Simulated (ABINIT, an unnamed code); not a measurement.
# How the form of the self-energy moves the gap of InS (Pnnm)

Aim: compare treatments of exchange, screening and correlation for the gap of InS (Pnnm).

Calculated with ABINIT 10.8.3; LDA and many-body steps on it, plane waves.

The database entry behind the starting cell differs from later determinations by our own check (old, unrefined inner coordinates), so it need not match the best structure at ambient conditions.

### Step 1. Set-up

Symmetry: Pnnm, No. 58, orthorhombic system. The conventional cell has a = 4.443 Å, b = 10.642 Å, c = 3.940 Å, α = 90.00°, β = 90.00°, γ = 90.00°. Nearest to In lie 3 S at 2.56 to 2.58 Å and 1 In at 2.80 Å. Nearest to S lie 3 In at 2.56 to 2.58 Å. Farther neighbours and most contacts between anions are not listed.

The cell and positions come from the Crystallography Open Database and are kept as given unless a step says otherwise.

### Step 2. Empty states on the mesh, 4×1×4 mesh, 317 bands

This step: ABINIT 10.8.3; DFT, LDA, plane waves, norm-conserving pseudopotentials.

The sums over transitions need many empty states on a uniform mesh; this step solves for them.

run.abi

```
acell 3*1.0 Angstrom
rprim 
  4.443000000000 0.000000000000 0.000000000000
  0.000000000000 10.642000000000 0.000000000000
  0.000000000000 0.000000000000 3.940000000000
ntypat 2
znucl 49 16
natom 8
typat 1 1 1 1 2 2 2 2
xred 
  0.125000000000 0.121000000000 0.000000000000
  0.875000000000 0.879000000000 0.000000000000
  0.625000000000 0.379000000000 0.500000000000
  0.375000000000 0.621000000000 0.500000000000
  0.995000000000 0.355000000000 0.000000000000
  0.005000000000 0.645000000000 0.000000000000
  0.495000000000 0.145000000000 0.500000000000
  0.505000000000 0.855000000000 0.500000000000
pp_dirpath "pseudos"
pseudos "In.upf, S.upf"
ecut 33
ngkpt 4 1 4
nshiftk 1
shiftk 0 0 0
kptopt 1
chksymbreak 0
iscf -2
irdden 1
istwfk *1
nband 317
nbdbuf 28
tolwfr 1e-09
nstep 60
prtvol 0
indata_prefix "in"
outdata_prefix "out"
tmpdata_prefix "tmp"
```

Run with:

```bash
> OMP_NUM_THREADS=1 mpirun -n 4 abinit run.abi > log
```

Numbers of over 12 decimals in the logs are rounded to 6 here.

Output:

```text
.Version 10.8.3 of ABINIT. v10.8.2 released Aug 2026.

 Symmetries : space group Pn n m (# 58); Bravais oP (primitive ortho.)
[... echo of the input left out ...]
== DATASET  1 ==================================================================
-   mpi_nproc: 4, omp_nthreads: 1 (-1 if OMP is not activated)

--- !DatasetInfo
iteration_state: {dtset: 1, }
dimensions: {natom: 8, nkpt: 9, mband: 317, nsppol: 1, nspinor: 1, nspden: 1, mpw: 11428, }
cutoff_energies: {ecut:  33.0, pawecutdg:  -1.0, }
[...]
2.46737    2.48241    2.48501    2.48919    2.49427    2.49890    2.51407    2.51503
   2.51773    2.51810    2.52995    2.53838    2.55176    2.55968    2.56129    2.56229
   2.56987    2.57201    2.57466    2.57677    2.60465
 prteigrs : prtvol=0 or 1, do not print more k-points.

== END DATASET(S) ==============================================================
================================================================================

 -outvars: echo values of variables after computation  --------
            nband         317
             nkpt           9
          spgroup          58
 [... the other variables as echoed above ...]

 Calculation completed.
```

The job ended after 22 min (4 MPI ranks of Intel Xeon Platinum 8375C at 2.90GHz (Ice Lake), shared host; peak memory 0.89 GiB; 87 min of CPU time).

Numbers from this step:

* gap: 1.442 eV
* k of the valence top: 0.5, 0, 0
* k of the conduction bottom: 0, 0, 0
* least direct gap: 2.052 eV
* k points computed: 9
* lowest point of the top converged band, above the valence top: 59.3649 eV

On this mesh the gap is 1.442 eV.

The density comes from a self-consistent run that is not shown.

### Step 3. Screening, 4×1×4 mesh, 150 bands, screening to 114.3 eV

The RPA dielectric matrix is built and inverted for each q.

This step: RPA screening on LDA, plane waves, norm-conserving pseudopotentials.

run.abi, as its differences from that of step 2:

```diff
@@ -26,10 +26,11 @@
 chksymbreak 0
-iscf -2
-irdden 1
 istwfk *1
-nband 317
-nbdbuf 28
-tolwfr 1e-09
-nstep 60
-prtvol 0
+occopt 1
+irdwfk 1
+optdriver 3
+nband 150
+ecuteps 4.2
+inclvkb 2
+awtr 1
+symchi 1
 indata_prefix "in"
```

Output:

```text
.Version 10.8.3 of ABINIT. v10.8.2 released Aug 2026.

 Symmetries : space group Pn n m (# 58); Bravais oP (primitive ortho.)
[... echo of the input left out ...]
== DATASET  1 ==================================================================
-   mpi_nproc: 4, omp_nthreads: 1 (-1 if OMP is not activated)

--- !DatasetInfo
iteration_state: {dtset: 1, }
dimensions: {natom: 8, nkpt: 9, mband: 150, nsppol: 1, nspinor: 1, nspden: 1, mpw: 11428, }
cutoff_energies: {ecut:  33.0, pawecutdg:  -1.0, }
electrons: {nelect:   1.08000000E+02, charge:   0.00000000E+00, occopt:   1.00000000E+00, tsmear:   1.00000000E-02, }

 SCREENING: Calculation of the susceptibility and dielectric matrices

 Based on a program developped by R.W. Godby, V. Olevano, G. Onida, and L. Reining.
 Incorporated in ABINIT by V. Olevano, G.-M. Rignanese, and M. Torrent.
.Using double precision arithmetic ; gwpc =  8

[... cell and pseudopotentials left out ...]
--------------------------------------------------------------------------------

 ==== K-mesh for the wavefunctions ====
 Number of points in the irreducible wedge :     9
[... list of points left out ...]
 Together with  8 symmetry operations and time-reversal symmetry
 yields    16 points in the full Brillouin Zone.

 ==== Q-mesh for the screening function ====
 Number of points in the irreducible wedge :     9
[... list of points left out ...]
 Together with  8 symmetry operations and time-reversal symmetry
 yields    16 points in the full Brillouin Zone.

 setmesh: FFT mesh size selected  =    36x   80x   32
          total number of points  =        92160

 vcoul_init : cutoff-mode = AUXILIARY_FUNCTION
 q-points for optical limit:   1
     1)      0.000010    0.000020    0.000030

- screening: taking advantage of time-reversal symmetry
- Maximum band index for partially occupied states nbvw = 54
- Remaining bands to be divided among processors   nbcw = 96
- Number of bands treated by each node ~24

 Number of electrons calculated from density =  108.0000; Expected =  108.0000
 average of density, n =  0.085908
 r_s =    1.4059
 omega_plasma =   28.2730 [eV]

 calculating chi0 at frequencies [eV] :
  1    0.000000E+00    0.000000E+00
  2    0.000000E+00    2.827296E+01

--------------------------------------------------------------------------------
  q-point number  1        q = ( 0.000000, 0.000000, 0.000000) [r.l.u.]
--------------------------------------------------------------------------------
[... chi0 elements left out ...]
 For q-point:  0.000010 0.000020 0.000030
  dielectric constant =   8.4302
  dielectric constant without local fields =   9.5327

  Average fulfillment of the sum rule on Im[epsilon] for q-point    1 :     36.92  [%]
[... wings left out ...]
  q-point number  2        q = ( 0.250000, 0.000000, 0.000000) [r.l.u.]
--------------------------------------------------------------------------------
[... chi0 elements left out ...]
  Average fulfillment of the sum rule on Im[epsilon] for q-point    2 :     40.28  [%]

 [... 7 further q-points ...]
```

Elapsed: 11 min, on 4 MPI ranks; peak memory 5.1 GiB.

Numbers from this step:

- ε∞ with local fields, on this mesh, along the program's q direction: 8.430
- the same without local fields: 9.533
- plasma frequency: 28.27 eV
- plane waves in the screening matrix: 511

Local fields lower ε∞ by 12 %. On a Γ-centred mesh this coarse the value itself is usually too large, while a short band sum pulls it down.

### Step 4. G0W0, Godby-Needs plasmon pole

The self-energy is evaluated for the states that the input lists, and the levels follow from it, in one-shot runs by the linearised quasiparticle equation.

This step: G0W0 on LDA, plane waves, norm-conserving pseudopotentials.

run.abi, as its differences from that of step 3:

```diff
@@ -29,8 +29,17 @@
 irdwfk 1
-optdriver 3
+optdriver 4
 nband 150
+gwcalctyp 0
+ecutsigx 33
+symsigma 1
+nkptgw 2
+kptgw 
+  0.5000000000 0.0000000000 0.0000000000
+  0.0000000000 0.0000000000 0.0000000000
+bdgw 
+  53 56
+  53 56
 ecuteps 4.2
-inclvkb 2
-awtr 1
-symchi 1
+irdscr 1
+ppmodel 1
 indata_prefix "in"
```

Output:

```text
.Version 10.8.3 of ABINIT. v10.8.2 released Aug 2026.

 Symmetries : space group Pn n m (# 58); Bravais oP (primitive ortho.)
[... echo of the input left out ...]
== DATASET  1 ==================================================================
-   mpi_nproc: 4, omp_nthreads: 1 (-1 if OMP is not activated)

--- !DatasetInfo
iteration_state: {dtset: 1, }
dimensions: {natom: 8, nkpt: 9, mband: 150, nsppol: 1, nspinor: 1, nspden: 1, mpw: 11428, }
cutoff_energies: {ecut:  33.0, pawecutdg:  -1.0, }
electrons: {nelect:   1.08000000E+02, charge:   0.00000000E+00, occopt:   1.00000000E+00, tsmear:   1.00000000E-02, }

 SIGMA: Calculation of the GW corrections

 Based on a program developped by R.W. Godby, V. Olevano, G. Onida, and L. Reining.
 Incorporated in ABINIT by V. Olevano, G.-M. Rignanese, and M. Torrent.
.Using double precision arithmetic ; gwpc =  8

[... cell and pseudopotentials left out ...]
--------------------------------------------------------------------------------

 ==== K-mesh for the wavefunctions ====
 Number of points in the irreducible wedge :     9
[... list of points left out ...]
 Together with  8 symmetry operations and time-reversal symmetry
 yields    16 points in the full Brillouin Zone.

 ==== Q-mesh for screening function ====
 Number of points in the irreducible wedge :     9
[... list of points left out ...]
 Together with  8 symmetry operations and time-reversal symmetry
 yields    16 points in the full Brillouin Zone.

 vcoul_init : cutoff-mode = AUXILIARY_FUNCTION
 q-points for optical limit:   1
     1)      0.000010    0.000020    0.000030
 setmesh: FFT mesh size selected  =    54x  120x   48
          total number of points  =       311040

 Number of electrons calculated from density =  108.0000; Expected =  108.0000
 average of density, n =  0.085908
 r_s =    1.4059
 omega_plasma =   28.2730 [eV]

 === KS Band Gaps ===
  >>>> For spin  1
   Minimum direct gap =   2.0523 [eV], located at k-point      :   0.5000  0.0000  0.0000
   Fundamental gap    =   1.4424 [eV], Top of valence bands at :   0.5000  0.0000  0.0000
                                       Bottom of conduction at :   0.0000  0.0000  0.0000
 SIGMA fundamental parameters:
 PLASMON POLE MODEL  1
 number of plane-waves for SigmaX                11391
 number of plane-waves for SigmaC and W            511
 number of plane-waves for wavefunctions         11391
 number of bands                                   150
 number of independent spin polarizations            1
 number of spinorial components                      1
 number of k-points in IBZ                           9
 number of q-points in IBZ                           9
 number of symmetry operations                       8
 number of k-points in BZ                           16
 number of q-points in BZ                           16
 number of frequencies for dSigma/dE                 9
 frequency step for dSigma/dE [eV]                0.25
 number of omega for Sigma on real axis              0
 max omega for Sigma on real axis  [eV]           0.00
 zcut for avoiding poles [eV]                     0.10

 EPSILON^-1 parameters (SCR file):
 dimension of the eps^-1 matrix on file            511
 dimension of the eps^-1 matrix used               511
 number of plane-waves for wavefunctions         11391
 number of bands                                   150
 number of q-points in IBZ                           9
 number of frequencies                               2
 number of real frequencies                          1
 number of imag frequencies                          1

 matrix elements of self-energy operator (all in [eV])

 Perturbative Calculation

--- !SelfEnergy_ee
iteration_state: {dtset: 1, }
kpoint     : [   0.500,    0.000,    0.000, ]
spin       : 1
KS_gap     :    2.052
QP_gap     :    2.831
Delta_QP_KS:    0.779
data: !SigmaeeData |
     Band     E0 <VxcDFT>   SigX SigC(E0)      Z dSigC/dE  Sig(E)    E-E0       E
       53   4.932 -12.794 -14.024   1.394   0.790  -0.266 -12.665   0.129   5.061
       54   4.932 -12.794 -14.024   1.394   0.790  -0.266 -12.665   0.129   5.061
       55   6.984 -12.210  -8.359  -2.719   0.802  -0.247 -11.302   0.908   7.892
       56   6.984 -12.210  -8.359  -2.719   0.802  -0.247 -11.302   0.908   7.892

--- !SelfEnergy_ee
iteration_state: {dtset: 1, }
kpoint     : [   0.000,    0.000,    0.000, ]
spin       : 1
KS_gap     :    2.113
QP_gap     :    3.023
Delta_QP_KS:    0.909
data: !SigmaeeData |
     Band     E0 <VxcDFT>   SigX SigC(E0)      Z dSigC/dE  Sig(E)    E-E0       E
       53   4.039 -13.459 -16.252   2.645   0.770  -0.299 -13.573  -0.114   3.924
       54   4.261 -12.904 -14.811   1.978   0.778  -0.285 -12.849   0.055   4.316
       55   6.374 -13.131  -9.451  -2.466   0.794  -0.259 -12.167   0.964   7.338
       56   7.525 -13.439  -9.568  -2.720   0.783  -0.277 -12.537   0.901   8.426

== END DATASET(S) ==============================================================
================================================================================

 -outvars: echo values of variables after computation  --------
           etotal      0.0000000000E+00
            nband         150
             nkpt           9
          spgroup          58
 [... the other variables as echoed above ...]

 Calculation completed.
```

It took 56 s on 4 MPI ranks; peak memory 3.9 GiB; 3.7 min of CPU time.

This step gave:

```
G0W0 gap on the points computed              : 2.277 eV
starting gap on the mesh                     : 1.442 eV
k of the valence top                         : 0.5, 0, 0
k of the conduction bottom                   : 0, 0, 0
Z at the valence top                         : 0.79
Z at the conduction bottom                   : 0.794
least direct G0W0 gap on the computed points : 2.831 eV
```

The gap on the mesh goes from 1.44 eV to 2.28 eV, a correction of +0.83 eV.

### Step 5. G0W0, Hybertsen-Louie plasmon pole

run.abi, as its differences from that of step 4:

```diff
@@ -43,3 +43,3 @@
 irdscr 1
-ppmodel 1
+ppmodel 2
 indata_prefix "in"
```

Output:

```text
.Version 10.8.3 of ABINIT. v10.8.2 released Aug 2026.

 Symmetries : space group Pn n m (# 58); Bravais oP (primitive ortho.)
[... echo of the input left out ...]
== DATASET  1 ==================================================================
-   mpi_nproc: 4, omp_nthreads: 1 (-1 if OMP is not activated)

--- !DatasetInfo
iteration_state: {dtset: 1, }
dimensions: {natom: 8, nkpt: 9, mband: 150, nsppol: 1, nspinor: 1, nspden: 1, mpw: 11428, }
cutoff_energies: {ecut:  33.0, pawecutdg:  -1.0, }
electrons: {nelect:   1.08000000E+02, charge:   0.00000000E+00, occopt:   1.00000000E+00, tsmear:   1.00000000E-02, }

 SIGMA: Calculation of the GW corrections

 Based on a program developped by R.W. Godby, V. Olevano, G. Onida, and L. Reining.
 Incorporated in ABINIT by V. Olevano, G.-M. Rignanese, and M. Torrent.
.Using double precision arithmetic ; gwpc =  8

[... cell and pseudopotentials left out ...]
--------------------------------------------------------------------------------

 ==== K-mesh for the wavefunctions ====
 Number of points in the irreducible wedge :     9
[... list of points left out ...]
 Together with  8 symmetry operations and time-reversal symmetry
 yields    16 points in the full Brillouin Zone.

 ==== Q-mesh for screening function ====
 Number of points in the irreducible wedge :     9
[... list of points left out ...]
 Together with  8 symmetry operations and time-reversal symmetry
 yields    16 points in the full Brillouin Zone.

 vcoul_init : cutoff-mode = AUXILIARY_FUNCTION
 q-points for optical limit:   1
     1)      0.000010    0.000020    0.000030
 setmesh: FFT mesh size selected  =    54x  120x   48
          total number of points  =       311040

 Number of electrons calculated from density =  108.0000; Expected =  108.0000
[...]
number of omega for Sigma on real axis              0
 max omega for Sigma on real axis  [eV]           0.00
 zcut for avoiding poles [eV]                     0.10

 EPSILON^-1 parameters (SCR file):
 dimension of the eps^-1 matrix on file            511
 dimension of the eps^-1 matrix used               511
 number of plane-waves for wavefunctions         11391
 number of bands                                   150
 number of q-points in IBZ                           9
 number of frequencies                               2
 number of real frequencies                          1
 number of imag frequencies                          1

 matrix elements of self-energy operator (all in [eV])

 Perturbative Calculation

--- !SelfEnergy_ee
iteration_state: {dtset: 1, }
kpoint     : [   0.500,    0.000,    0.000, ]
spin       : 1
KS_gap     :    2.052
QP_gap     :    2.882
Delta_QP_KS:    0.829
data: !SigmaeeData |
     Band     E0 <VxcDFT>   SigX SigC(E0)      Z dSigC/dE  Sig(E)    E-E0       E
       53   4.932 -12.794 -14.024   1.202   0.862  -0.160 -12.819  -0.024   4.907
       54   4.932 -12.794 -14.024   1.202   0.862  -0.160 -12.819  -0.024   4.907
       55   6.984 -12.210  -8.359  -2.924   0.868  -0.152 -11.405   0.805   7.789
[...]
--- !SelfEnergy_ee
iteration_state: {dtset: 1, }
kpoint     : [   0.000,    0.000,    0.000, ]
spin       : 1
KS_gap     :    2.113
QP_gap     :    3.089
Delta_QP_KS:    0.976
data: !SigmaeeData |
     Band     E0 <VxcDFT>   SigX SigC(E0)      Z dSigC/dE  Sig(E)    E-E0       E
[...]
55   6.374 -13.131  -9.451  -2.776   0.862  -0.161 -12.352   0.779   7.153
       56   7.525 -13.439  -9.568  -2.946   0.858  -0.165 -12.645   0.794   8.318

== END DATASET(S) ==============================================================
================================================================================

 -outvars: echo values of variables after computation  --------
           etotal      0.0000000000E+00
            nband         150
             nkpt           9
          spgroup          58
 [... the other variables as echoed above ...]

 Calculation completed.
```

Run time: 61 s. Hardware: 4 MPI ranks; peak memory 3.8 GiB.

Numbers from this step:

| Property | Result |
| --- | --- |
| G0W0 gap on the points computed | 2.246 eV |
| starting gap on the mesh | 1.442 eV |
| k of the valence top | 0.5, 0, 0 |
| k of the conduction bottom | 0, 0, 0 |
| Z at the valence top | 0.862 |
| Z at the conduction bottom | 0.862 |
| least direct G0W0 gap on the computed points | 2.882 eV |

Against G0W0 in ABINIT (4×1×4 mesh, 150 bands, screening to 114.3 eV, Godby-Needs plasmon pole), the gap moves by −0.031 eV.

[end of part 1 of 2]

[Paths, hosts, dates, memory and timing lines, banners, echoed tables and standing remarks are left out of the program output.]

[Logs are printed without paths, hosts, clocks, repeated set-up lines and the standing remarks that a program may print on its own settings, such as how far it seeks lower states.]

[Runs of the session that timed out or met a known fault of the program may be left out.]

[Hosts, paths, dates, database ids (printed as entryN), source tags and the programs' standing remarks are cut or masked in the printed files.]

[G0W0 gaps are taken among the corrected bands and points alone; a level outside them can change the order at an edge.]

[Where the unnamed code stands beside ABINIT at settings called matched, ABINIT's density can come from a denser mesh and the files from another edition; pairs whose starting gaps differed by over 0.03 eV were left out, so agreement reads better than it is.]
